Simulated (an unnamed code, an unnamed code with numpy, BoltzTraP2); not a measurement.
# What limits the mobility in NaCoO2

Aim: how strongly do carriers in NaCoO2 couple to the lattice, and what mobility can be expected? The cell was relaxed beforehand at this level; its volume lies 4.0 % under that of the starting entry.

Main program and level: unnamed code; DFT LDA, scalar-relativistic, plane waves, PAW.

The experiments to compare with:

“Evidence of a single nonmagnetic Co3+ state in the Na1CoO2 cobaltate” (2005, arxiv:cond-mat/0505668) reports for NaCoO2, rhombohedral layered, by powder XRD, Rietveld (solid-state reaction powder, 300 K): lattice constant a (a, hexagonal setting) 2.88826 ± 5e-05 Å [room-temperature value]; lattice constant c (c, hexagonal setting) 15.5989 ± 0.0002 Å [room-temperature value].

For NaCoO2, alpha, three-layer hexagonal cell (polycrystalline, solid-state reaction at 500 C, 300 K), “Raman Spectroscopy Study of alpha-, beta-, gamma-NaxCoO2 and gamma-(Ca,Sr)xCoO2” (2006, arxiv:cond-mat/0602489) gives, by Raman, 514.5 nm excitation: Raman mode (Eg, in-plane O vibration) 486.5 cm⁻¹; Raman mode (A1g, out-of-plane O vibration) 586.4 cm⁻¹.

## 1. Set-up

Symmetry: R-3m, No. 166, trigonal system. Conventional cell: a = 2.858 Å, b = 2.858 Å, c = 15.065 Å, α = 90.00°, β = 90.00°, γ = 120.00°. Nearest to Na lie 6 O at 2.27 Å. Nearest to Co lie 6 O at 1.90 Å. Nearest to O lie 3 Co at 1.90 Å and 3 Na at 2.27 Å. Farther neighbours and most contacts between anions are not listed.

## 2. Tight relaxation

The runs that follow take small differences, which need a base closer to rest than an ordinary relaxation gives.

input.yaml

```yaml
crystal:
  lattice:
    - [1.4289570682, 0.8250089106, 5.0216045946]
    - [-1.4289570682, 0.8250089106, 5.0216045946]
    - [0.0, -1.6500173333, 5.0216046748]
  atoms:
    - { symbol: Na, position: [1.0, 0.0, 0.0] }
    - { symbol: Co, position: [0.5, 0.5, 0.5] }
    - { symbol: O, position: [0.2295984171, 0.2295984171, 0.2295984171] }
    - { symbol: O, position: [0.7704015829, 0.7704015829, 0.7704015829] }
kpoints:
  mp_grid: { grid: [12, 12, 12] }
hamiltonian:
  xc: lda
scf:
  occupations: { method: fixed }
output:
  forces: true
  stress: true
  eigenvalues: true
relax:
  adjacent_minimum: "off"
  f_tol: 0.001
  max_steps: 60
  cell: { stress_tol: 0.01 }
```

Started as:

```bash
dft run input.yaml --threads 2 --pin off --max-ram 5120MiB --backend cpu --events-out ev --progress --plain --runs-dir out
```

Numbers of over 12 decimals in the logs are rounded to 6 here.

The program printed:

```text
[...]
cell:  # Å, volume = 35.5185 Å³
    - [1.428830, 0.824935, 5.022300]
    - [-1.428830, 0.824935, 5.022300]
    - [0, -1.649870, 5.022300]
  atoms:
    - { symbol: Na, position: [1.0, 5.551115123125783e-17, -5.551115123125783e-17] }
    - { symbol: Co, position: [0.5, 0.5, 0.500000] }
    - { symbol: O, position: [0.229601, 0.229601, 0.229601] }
    - { symbol: O, position: [0.770399, 0.770399, 0.770399] }
[key lines of the parts left out:]
SCF converged after 6 iterations
Free energy (F): -7640.527830 eV
Fermi energy:    11.566556 eV
P = ⅓ Tr σ = -0.0011 GPa (-0.011 kbar)
```

It took 5.1 s on 2 threads of AMD EPYC 9R45, shared host; peak memory 0.5 GiB.

This run has no spin polarisation, although Co can carry a moment.

Little changed from the start: no atom moved by 0.005 Å and no cell edge by 0.1 %.

Numbers from this step:

```
free energy                         : -7640.5278 eV
pressure                            : -0.001083 GPa
energy per atom                     : -1910.1320 eV
volume per atom                     : 8.880 Å³
VBM k                               : 0.3333, 0.3333, -0.5
CBM k                               : 0.25, 0.25, -0.5
gap on the ground-state mesh        : 0.8431 eV
direct gap on the ground-state mesh : 0.9216 eV
```

## 3. Curvature at the band edges

The curvature is taken from levels at small steps around each extremum, in 13 directions and at two step lengths.

input.yaml

```yaml
crystal:
  lattice:
    - [1.4288297105, 0.8249353807, 5.022300381]
    - [-1.4288297105, 0.8249353807, 5.022300381]
    - [0.0, -1.6498702733, 5.0223004612]
  atoms:
    - { symbol: Na, position: [1.0, 0.0, 0.0] }
    - { symbol: Co, position: [0.5, 0.5, 0.5] }
    - { symbol: O, position: [0.2296013451, 0.2296013451, 0.2296013451] }
    - { symbol: O, position: [0.7703986549, 0.7703986549, 0.7703986549] }
kpoints:
  mp_grid: { grid: [12, 12, 12] }
hamiltonian:
  xc: lda
scf:
  occupations: { method: gaussian, width: 0.01 }
  n_extra_bands: 10
output:
  eigenvalues: true
  eigenstates:
    kpoints:
      - [0.233628238, 0.233628238, -0.497549736]
      - [0.235447481, 0.231808996, -0.497549736]
      - [0.234678578, 0.234678578, -0.499650416]
      - [0.24002283, 0.24002283, -0.491155145]
      - [0.23565734, 0.233084542, -0.499035141]
      - [0.234171934, 0.231599137, -0.496064331]
      - [0.239436296, 0.236863498, -0.493028077]
      - [0.230392978, 0.22782018, -0.502071395]
      [... 151 more points cut here ...]
checkpoint:
  read: start.run
  write: ck
  compress: false
  write_wavefunctions: false
  write_every: 100000
```

The program printed:

```text
[...]
Crystal: 4 atoms, lattice volume = 35.518 Å³
Basis set: ecut = 420 eV, 689 PW (Γ), FFT grids on a1−a3, a2−a3, a3
Bands: 29, of which v1, the nominal top of the filled ones, is band 19 counted from 1 (18 counted from 0)
Symmetry: 12 space group operations
[...]
k-points: 189 of 1728
[...]
--- Band table (eV; the first three rows and the last of 189) ---
  k-point 0: bands = [... 15 lower, 9.0771, 10.2226, 10.2226, 11.3690, 13.5654, 13.5654, 15.4761, 19.5117, ... 6 higher]
  k-point 1: bands = [... 15 lower, 8.9615, 10.3895, 10.4515, 11.3922, 13.3576, 13.5123, 15.7795, 19.8131, ... 6 higher]
  k-point 2: bands = [... 15 lower, 9.0626, 10.5456, 10.7991, 11.4298, 12.9101, 13.3998, 16.5511, 20.4478, ... 6 higher]
  k-point 188: bands = [... 15 lower, 9.0046, 10.2274, 10.2274, 11.4940, 13.6208, 13.6208, 17.1636, 18.8025, ... 6 higher]
[key lines of the parts left out:]
SCF converged after 2 iterations
Free energy (F): -7640.527830 eV
Fermi energy:    11.988124 eV
```

The job ended after 1.9 s (2 threads; peak memory 0.47 GiB; 3.6 s of CPU time).

This step gave:

| Item | Value |
| --- | --- |
| gap | 0.8265 eV |
| least direct gap at the extrema | 0.9418 eV |

Principal masses from central differences at 0.008 and 0.03 1/Å; none where several bands meet, where no mass tensor could be fitted or where the gap at the point is too small for a parabola. Band extrema:

```
      band             point      k1      k2       k3  valleys in the zone  degeneracy  E - E_VBM (eV)  direct gap there (eV)  m1 (m_e)  m2 (m_e)  m3 (m_e)  DOS mass of one valley (m_e)  conductivity mass (m_e)  non-parabolicity (1/eV)
conduction   (0.23,0.23,0.5)  0.2336  0.2336  -0.4975                    6           1          0.8265                 0.9418     0.667      1.36      1.71                          1.16                     1.06                        -
   valence  (0.38,0.38,0.54)  0.3845  0.3845  -0.4597                    6           1               0                  1.298      2.14       5.3      10.6                          4.93                        4                        -
   valence        Γ-S_0 0.73       0  0.2499    -0.25                    6           1         -0.2199                  1.461      1.89      3.42      7.41                          3.64                     3.14                        -
```

The refined gap is 0.827 eV, 17 meV under the value on the ground-state mesh, which misses an extremum.

## 4. Deformation potentials

Levels of different cells share no zero. Differences between bands need none; single edges are taken against a deep semicore band.

This step: DFT LDA, scalar-relativistic, plane waves, PAW (unnamed code with numpy post-processing).

Numbers from this step:

```yaml
modulus_for_uniform_scaling_voigt: 172.9 GPa
conduction_volume_potential: -2.789 eV, from the deepest semicore band
valence_volume_potential: -0.734 eV, from the deepest semicore band
longitudinal_constants: 368.2, 368.2, 244.6 GPa, along x, y and z of the run's Cartesian frame, ions relaxed
effective_acoustic_potentials: 2.87, 0.87 eV, electrons and holes, as the scattering model takes them: the volume part, with a shear part where a uniaxial potential or b and d were obtained; below cubic symmetry the r.m.s. over the strain directions that were run, each counted once
bulk_modulus: 165.6 GPa
volume_deformation_potential_of_the_gap: -2.055 eV, dE_gap/dlnV
pressure_coefficient_of_the_gap: 11.2 meV/GPa
```

Central differences at +-0.005; hydro per unit volume strain; mean over a degenerate set; potential at the nuclei: smooth potential under a Gaussian of 0.2 Å, mean over atoms; neither reference gives absolute potentials. Deformation, by row:

```
strain        band             point  kx (Å⁻¹)  ky (Å⁻¹)  kz (Å⁻¹)  dE/d(strain), from the electrostatic potential at the nuclei (eV)  the same from the deepest semicore band (eV)  lowest branch less the mean (eV)  highest branch less the mean (eV)
 hydro  conduction   (0.23,0.23,0.5)         0     0.683    -0.404                                                                  -                                        -2.789                                 -                                  -
 hydro     valence  (0.38,0.38,0.54)         0     0.396    -0.546                                                                  -                                        -0.734                                 -                                  -
    xx  conduction   (0.23,0.23,0.5)         0     0.683    -0.404                                                                  -                                        -1.028                                 -                                  -
    xx  conduction   (0.23,0.23,0.5)     0.591    -0.341    -0.404                                                                  -                                        -4.058                                 -                                  -
    xx     valence  (0.38,0.38,0.54)         0     0.396    -0.546                                                                  -                                        -0.409                                 -                                  -
    xx     valence  (0.38,0.38,0.54)     0.343    -0.198    -0.546                                                                  -                                        -0.619                                 -                                  -
    zz  conduction   (0.23,0.23,0.5)         0     0.683    -0.404                                                                  -                                         -2.26                                 -                                  -
    zz     valence  (0.38,0.38,0.54)         0     0.396    -0.546                                                                  -                                        -1.093                                 -                                  -
```

One per cent more volume, by uniform scaling, moves the gap of 0.83 eV by -21 meV.

## 5. Zone-centre phonons and dielectric response

Polar scattering is set by the two dielectric constants and the longitudinal optical modes, which linear response at the zone centre gives.

This step: DFT LDA, scalar-relativistic, plane waves, PAW (unnamed code).

input.yaml, the sections that differ from step 3:

```yaml
scf:
  occupations: { method: fixed }
output:
  eigenvalues: true
phonons:
  method: dfpt
  dielectric: true
  rigid_motions: translations
# crystal, kpoints, hamiltonian: as in step 3
# checkpoint: removed
```

The program printed:

```text
[...]
Crystal: 4 atoms, lattice volume = 35.518 Å³
Basis set: ecut = 420 eV, 689 PW (Γ), exchange–correlation on 72×72×72 points (8 copies of the dense FFT grid, shifted against one another)
Bands: 23, of which v1, the nominal top of the filled ones, is band 19 counted from 1 (18 counted from 0)
Symmetry: 12 space group operations
k-points: 476 of 1728 (irreducible under 2 space group operations, time reversal used)
[...]
optical modes at Γ + LO–TO along q̂ = [1.0000, 0.0000, 0.0000]:
      ω (cm⁻¹)  modes    IR ((D/Å)²/amu)
[...]
optical modes at Γ + LO–TO along q̂ = [0.0000, 1.0000, 0.0000]:
      ω (cm⁻¹)  modes    IR ((D/Å)²/amu)
[...]
optical modes at Γ + LO–TO along q̂ = [0.0000, 0.0000, 1.0000]:
      ω (cm⁻¹)  modes    IR ((D/Å)²/amu)
[...]
488.56      2             0.0000
        565.01      2            23.0295
        596.18      1             0.0000
        613.80      1             4.6800
[key lines of the parts left out:]
SCF converged after 10 iterations
Free energy (F): -7640.527832 eV
Fermi energy:    11.566558 eV
```

Elapsed: 1.9 min, on 2 threads; peak memory 1.8 GiB; 3.8 min of CPU time.

This step gave:

```yaml
vbm_k: 0.3333, -0.5, 0.3333
cbm_k: 0.25, -0.5, 0.25
point_group: -3m
```

ε∞:

```
10.30  0.00  0.00
 0.00 10.30  0.00
 0.00  0.00  4.23
```

ε₀ (ions relaxed, fixed cell):

```
13.08  0.00  0.00
 0.00 13.08  0.00
 0.00  0.00  6.42
```

Born charge (rows field, columns displacement) (e), principal values of the symmetric part by kind of site:

```
atom  atoms with these values    low  middle   high   mean
 Na1                        1   0.92    0.92   1.51   1.12
 Co2                        1   0.74    2.53   2.53   1.94
  O3                        2  -1.73   -1.73  -1.13  -1.53
```

In full for Na1:

```
0.92 0.00 0.00
0.00 0.92 0.00
0.00 0.00 1.51
```

Transverse modes. Lines of the infrared spectrum (strongest = 100):

```
position (cm⁻¹)  label  IR intensity ((D/A)^2/amu), degenerate modes summed, relative
            210     Eu                                                            3.9
            316    A2u                                                             11
            489     Eg                                                            0.0
            563    A2u                                                             16
            565     Eu                                                            100
            596    A1g                                                            0.0
```

No LO-TO term; unit eigenvectors of the mass-weighted matrix. The modes at Γ (shares of kinetic energy by element, %):

```
mode  frequency (cm⁻¹)  symmetry  Na %  Co %  O %
   1               0.0         -    20    52   28
   2               0.0         -    20    52   28
   3               0.0         -    20    52   28
   4             210.1        Eu    79    18    3
   5             210.1        Eu    79    18    3
   6             316.2       A2u    80    16    5
   7             488.6        Eg     0     0  100
   8             488.6        Eg     0     0  100
   9             563.0       A2u     0    33   67
  10             565.0        Eu     1    30   69
  11             565.0        Eu     1    30   69
  12             596.2       A1g     0     0  100
```

Displacements in mode 5 (210.1 cm⁻¹), the largest set to 1:
```
Na1  1.00  0.00  0.00
Co2 -0.30  0.00  0.00
O3  -0.17  0.00  0.00
O4  -0.17  0.00  0.00
```

Displacements in mode 12 (596.2 cm⁻¹), the largest set to 1:
```
Na1  0.00  0.00  0.00
Co2  0.00  0.00  0.00
O3   0.00  0.00 -1.00
O4   0.00  0.00  1.00
```

The ions raise the dielectric constant from 8.28 to 10.9, as means over the axes. At Γ itself the modes leave out the LO-TO term; with it the longitudinal polar modes lie above their transverse partners.

## 6. Polaron and mobility models

The masses and dielectric data now enter closed formulas: Feynman's polaron for polar coupling, and, with the potentials and the stiffness, relaxation times for acoustic, polar and impurity scattering.

This step: DFT LDA, scalar-relativistic, plane waves, PAW (unnamed code with numpy post-processing).

Numbers from this step:

- Fröhlich estimate of the gap shift: -91.3 meV, zero-point, weak-coupling estimate

Parabolic valleys; elastic rates added, polar scattering with in-scattering (Rode's ladder). Electrons at 300 K, model:

```
n = N_ionised (cm^-3)  mobility (cm²/Vs)  |S| (uV/K)  conductivity (S/cm)  power factor (uW/cm K²)
              1.00e15                206        1211                0.033                   0.0484
              1.00e16                200        1014                 0.32                     0.33
              1.00e17                171         823                 2.74                     1.85
              1.00e18                103         640                 16.6                     6.79
              1.00e19               49.6         460                 79.4                     16.8
              1.00e20               40.2         254                  643                     41.4
```

Parabolic valleys; elastic rates added, polar scattering with in-scattering (Rode's ladder). Holes at 300 K, model:

```
n = N_ionised (cm^-3)  mobility (cm²/Vs)  |S| (uV/K)  conductivity (S/cm)  power factor (uW/cm K²)
              1.00e15               28.9        1399              0.00463                  0.00906
              1.00e16               28.6        1201               0.0459                   0.0662
              1.00e17               26.9        1005                0.432                    0.436
              1.00e18               20.5         817                 3.28                     2.19
              1.00e19               10.4         637                 16.7                     6.75
              1.00e20                5.5         449                 88.1                     17.8
```

(Continued in part 2 of 2.)

[Launcher and loader lines and one remark on files are left out of these logs.]

[Logs are printed without paths, hosts, clocks, repeated set-up lines and the standing remarks that a program may print on its own settings, such as how far it seeks lower states.]

[Hosts, paths, dates, database ids (printed as entryN), source tags and the programs' standing remarks are cut or masked in the printed files.]
